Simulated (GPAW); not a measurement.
## Energy-loss spectra of AlAs at finite momentum

What would EELS show for AlAs at finite q?

Method: DFT, PBE, plane-wave PAW (GPAW data sets), scalar-relativistic, RPA, finite momentum transfer, in GPAW 26.7.0.

Most raw output is cut from this account.

## (1) Set-up

Symmetry: F-43m, No. 216, cubic system. The conventional cell has a = 5.661 Å, b = 5.661 Å, c = 5.661 Å, α = 90.00°, β = 90.00°, γ = 90.00°. As has 4 Al at 2.45 Å nearest. Nearest to Al lie 4 As at 2.45 Å. Farther neighbours are not listed.

## (2) Ground state

First the ground state: is it a metal or has it a gap?

This step: DFT, PBE, plane-wave PAW (GPAW data sets), scalar-relativistic, ground state (GPAW 26.7.0).

Contents of gs.py:

```python
from ase import Atoms
from ase.dft.bandgap import bandgap
from gpaw import GPAW, PW, FermiDirac

atoms = Atoms(['As', 'Al'],
              cell=[[0.000000000000, 2.830400000000, 2.830400000000],
                    [2.830400000000, 0.000000000000, 2.830400000000],
                    [2.830400000000, 2.830400000000, 0.000000000000]],
              scaled_positions=[[0.750000000000, 0.750000000000, 0.750000000000],
                                [0.000000000000, 0.000000000000, 0.000000000000]],
              pbc=[True, True, True])
atoms.calc = GPAW(mode=PW(500), xc='PBE', kpts={'size': (8, 8, 8), 'gamma': True},
                  occupations=FermiDirac(0.05), maxiter=150, txt='gs.txt')
print('energy (eV)', atoms.get_potential_energy())
print('Fermi level (eV)', atoms.calc.get_fermi_level())
print('valence electrons', atoms.calc.get_number_of_electrons())
print('gap (eV)', bandgap(atoms.calc, output=None)[0])
print('direct gap (eV)', bandgap(atoms.calc, direct=True, output=None)[0])
atoms.calc.write('gs.gpw')
```

The run is started by

```console
$ OMP_NUM_THREADS=1 python gs.py
```

The job ended after 7 s (1 thread of Arm Neoverse V1, shared host; peak memory 0.13 GiB).

Read-outs, printed or worked out from the files:

- energy: -9.351 eV
- Fermi energy: 5.033 eV
- gap on the k-mesh: 1.432 eV
- direct gap on the mesh: 2.064 eV
- electrons: 8

There is a gap, 1.43 eV on this mesh (points off the mesh can give less).

## (3) Bands for the response

At the fixed density, many empty bands are solved on the mesh of the response, since the spectrum sums over them.

This step: DFT, PBE, plane-wave PAW (GPAW data sets), scalar-relativistic, bands at fixed density (GPAW 26.7.0).

Contents of nscf.py:

```python
from ase.dft.bandgap import bandgap
from gpaw import GPAW, FermiDirac

calc = GPAW('gs.gpw').fixed_density(kpts={'size': (14, 14, 14), 'gamma': True}, nbands=49, convergence={'bands': 43},
                                    occupations=FermiDirac(0.001), txt='nscf.txt')
print('gap (eV)', bandgap(calc, output=None)[0])
print('direct gap (eV)', bandgap(calc, direct=True, output=None)[0])
print('top band over the Fermi level (eV)', min(calc.get_eigenvalues(kpt=k)[42] for k in range(len(calc.get_ibz_k_points()))) - calc.get_fermi_level())
calc.write('full.gpw', mode='all')
```

The run is started by

```console
$ OMP_NUM_THREADS=1 python nscf.py
```

Run time: 2.8 min. Hardware: 1 thread; peak memory 0.25 GiB.

## (4) Loss at finite momentum

At finite momentum transfer the loss function −Im 1/ε shows plasmons and single-particle transitions.

This step: DFT, PBE, plane-wave PAW (GPAW data sets), scalar-relativistic, RPA, finite momentum transfer (GPAW 26.7.0).

Contents of eels.py:

```python
import numpy as np
from gpaw.response.df import DielectricFunction

df = DielectricFunction('full.gpw', frequencies={'type': 'nonlinear', 'domega0': 0.03, 'omega2': 8},
                        ecut=60,
                        eta=0.2,
                        nbands=43,
                        txt='df.txt')
for i, q_c in enumerate([[0.0714285714, 0.0000000000, 0.0000000000], [0.1428571429, 0.0000000000, 0.0000000000], [0.2142857143, 0.0000000000, 0.0000000000], [0.2857142857, 0.0000000000, 0.0000000000], [0.3571428571, 0.0000000000, 0.0000000000]]):
    df.get_eels_spectrum(xc='RPA', q_c=np.array(q_c), filename=f'eels_{i}.csv')
```

The run is started by

```console
$ OMP_NUM_THREADS=1 python eels.py
```

Run time: 2.4 min. Hardware: 1 thread; peak memory 0.28 GiB.

This step gave:

```
centre of weight of the strongest loss peak in the window : 15.92 eV
```

The momentum lies along (-0.58, 0.58, 0.58). Loss function −Im 1/ε(q,E) against energy loss; read off at these points:

```tsv
energy loss (eV)	q = 0.14 Å⁻¹	q = 0.27 Å⁻¹	q = 0.41 Å⁻¹	q = 0.55 Å⁻¹	q = 0.69 Å⁻¹
0.00	0	0	0	0	0
2.50	0.00936	0.00658	0.00583	0.00568	0.00563
5.00	0.0839	0.0720	0.0566	0.0471	0.0414
7.50	0.172	0.154	0.151	0.136	0.125
10.00	0.312	0.313	0.311	0.241	0.232
12.50	0.758	0.752	0.679	0.684	0.620
15.00	2.99	2.72	2.30	1.66	1.20
16.34	3.09	2.98	2.70	2.30	1.74
16.44	3.08	2.99	2.68	2.31	1.79
16.96	2.65	2.68	2.80	2.51	1.96
17.07	2.58	2.64	2.79	2.54	2.03
17.50	2.26	2.35	2.39	2.43	2.25
20.00	0.931	1.04	1.19	1.42	1.71
22.50	0.431	0.486	0.576	0.704	0.850
25.00	0.338	0.346	0.355	0.363	0.403
27.50	0.233	0.209	0.196	0.186	0.195
30.00	0.117	0.114	0.112	0.114	0.116
32.50	0.0658	0.0656	0.0675	0.0706	0.0775
35.00	0.0533	0.0561	0.0575	0.0596	0.0620
```

The loss function −Im 1/ε(q,E) (q = 0.14 Å⁻¹) has its highest peak at 16.3 eV.

## (5) Loss with ALDA

ALDA on top of RPA lets exchange and correlation respond too.

This step: DFT, PBE, plane-wave PAW (GPAW data sets), scalar-relativistic, linear-response TDDFT with the ALDA kernel, finite momentum transfer (GPAW 26.7.0).

eels.py: that of step 4 with these lines changed.

```diff
@@ -9,2 +9,2 @@
 for i, q_c in enumerate([[0.0714285714, 0.0000000000, 0.0000000000], [0.1428571429, 0.0000000000, 0.0000000000], [0.2142857143, 0.0000000000, 0.0000000000], [0.2857142857, 0.0000000000, 0.0000000000], [0.3571428571, 0.0000000000, 0.0000000000]]):
-    df.get_eels_spectrum(xc='RPA', q_c=np.array(q_c), filename=f'eels_{i}.csv')
+    df.get_eels_spectrum(xc='ALDA', q_c=np.array(q_c), filename=f'eels_{i}.csv')
```

The run is started by

```console
$ OMP_NUM_THREADS=1 python eels.py
```

Wall time 2.5 min (1 thread); peak memory 0.55 GiB.

Numbers from this step:

* centre of weight of the strongest loss peak in the window: 16.04 eV

The momentum lies along (-0.58, 0.58, 0.58). Loss function −Im 1/ε(q,E) against energy loss; read off at these points:

```tsv
energy loss (eV)	q = 0.14 Å⁻¹	q = 0.27 Å⁻¹	q = 0.41 Å⁻¹	q = 0.55 Å⁻¹	q = 0.69 Å⁻¹
0.0	0	0	0	0	0
2.0	0.00511	0.00450	0.00416	0.00391	0.00366
4.0	0.0386	0.0394	0.0360	0.0255	0.0211
6.0	0.0908	0.0943	0.0899	0.0815	0.0723
8.0	0.181	0.190	0.184	0.162	0.157
10.0	0.287	0.295	0.301	0.247	0.251
12.0	0.545	0.550	0.580	0.572	0.554
14.0	1.87	1.69	1.46	1.24	1.07
16.0	3.32	3.18	2.81	2.31	1.79
16.3	3.48	3.30	2.92	2.46	1.88
16.4	3.48	3.33	2.93	2.49	1.94
16.9	3.05	3.04	3.08	2.74	2.16
17.1	2.88	2.93	3.02	2.77	2.30
18.0	1.83	2.07	2.25	2.40	2.37
20.0	0.947	1.04	1.19	1.42	1.70
22.0	0.480	0.548	0.628	0.719	0.896
24.0	0.347	0.374	0.399	0.421	0.461
26.0	0.259	0.254	0.250	0.262	0.284
28.0	0.159	0.153	0.142	0.146	0.158
30.0	0.0835	0.0854	0.0919	0.0998	0.105
32.0	0.0510	0.0555	0.0577	0.0647	0.0732
34.0	0.0450	0.0477	0.0522	0.0570	0.0600
36.0	0.0300	0.0325	0.0367	0.0394	0.0432
```

The centre of weight of the strongest loss peak goes from 15.9 to 16.0 eV, at about the same cost with the bands' step included (this step alone took 2.5 min, against 2.4 min).

## (6) Summary of results

| Property | Result |
| --- | --- |
| centre of weight of the strongest loss peak in the window (loss at finite momentum, q = 0.14 per Å) | 15.9 eV |
| centre of weight of the strongest loss peak in the window (loss with ALDA, q = 0.14 per Å) | 16.0 eV |

What this shows: The centre of weight of the loss peak changes by under 1 % in “loss with ALDA”. At q = 0.14 Å⁻¹ the loss function has distinct maxima near 16.3 eV. Loss at finite momentum: the centre of weight of the main loss peak, taken over the points above half height, moves from 15.9 eV at q = 0.14 Å⁻¹ to 18.1 eV at 0.69 Å⁻¹. Loss with ALDA: the centre of weight of the main loss peak, taken over the points above half height, moves from 16.0 eV at q = 0.14 Å⁻¹ to 17.9 eV at 0.69 Å⁻¹. Heights and fine structure depend on the k-mesh and the broadening typed. The window ends at 36 eV, and stronger loss can lie above it. Excitons are missing, and the PBE gap sets the onset of loss too low as a rule.

[Machine, clock and banner lines and Python warnings are left out of the logs.]

[Logs are printed without paths, hosts, clocks, repeated set-up lines and the standing remarks that a program may print on its own settings, such as how far it seeks lower states.]

[Hosts, paths, dates, database ids (printed as entryN), source tags and the programs' standing remarks are cut or masked in the printed files.]
